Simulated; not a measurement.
Rows from a G0W0 calculation on SnS2 (I-42d) (G0W0 on LDA, plane waves, PAW; PAW set soft_1; 4×4×4 mesh, 168 empty bands, screening to 57 eV, PAW set soft_1 files), in eV. Spin-orbit coupling is left out.

| row | k | band | start | Σx | Σc at the solution | Vxc |
| --- | --- | --- | --- | --- | --- | --- |
| A | Γ | v1 | 3.550 | -18.334 | 2.463 | -15.631 |
| B | Γ | v2 | 3.285 | -18.107 | 2.440 | -15.414 |
| C | Γ | c2 | 6.473 | -9.738 | -3.638 | -14.448 |
| D | Γ | c1 | 5.263 | -10.252 | -3.135 | -14.333 |

Question: Give the quasiparticle energies and the shift of each level.

The quasiparticle equation reads E = start + Σx + Σc(E) − Vxc.

```csv
row,E (eV),shift (eV)
A,3.310,−0.240
B,3.031,−0.254
C,7.545,+1.072
D,6.209,+0.946
```

The gap over the computed points goes from 1.71 eV to 2.90 eV.

Limits: not at the basis limit; no spin-orbit coupling.

Cost of the run (G0W0, LDA, SnS2, 6 atoms, k-mesh 4×4×4, cutoff 420 eV, 168 empty bands, screening cutoff 57 eV, contour deformation): 20 s of wall time on 1 × NVIDIA H100 80GB HBM3 (shared by up to 6 runs) with 2 threads of AMD EPYC 7R13 (Zen 3), shared host.

[Paths, hosts, dates, memory and timing lines, banners, echoed tables and standing remarks are left out of the program output.]

[Logs are printed without paths, hosts, clocks, repeated set-up lines and the standing remarks that a program may print on its own settings, such as how far it seeks lower states.]

[Runs of the session that timed out or met a known fault of the program may be left out.]

[Cells called generated may have been cut or substituted from an entry of the Crystallography Open Database or the Materials Project.]

[Hosts, paths, dates, database ids (printed as entryN), source tags and the programs' standing remarks are cut or masked in the printed files.]
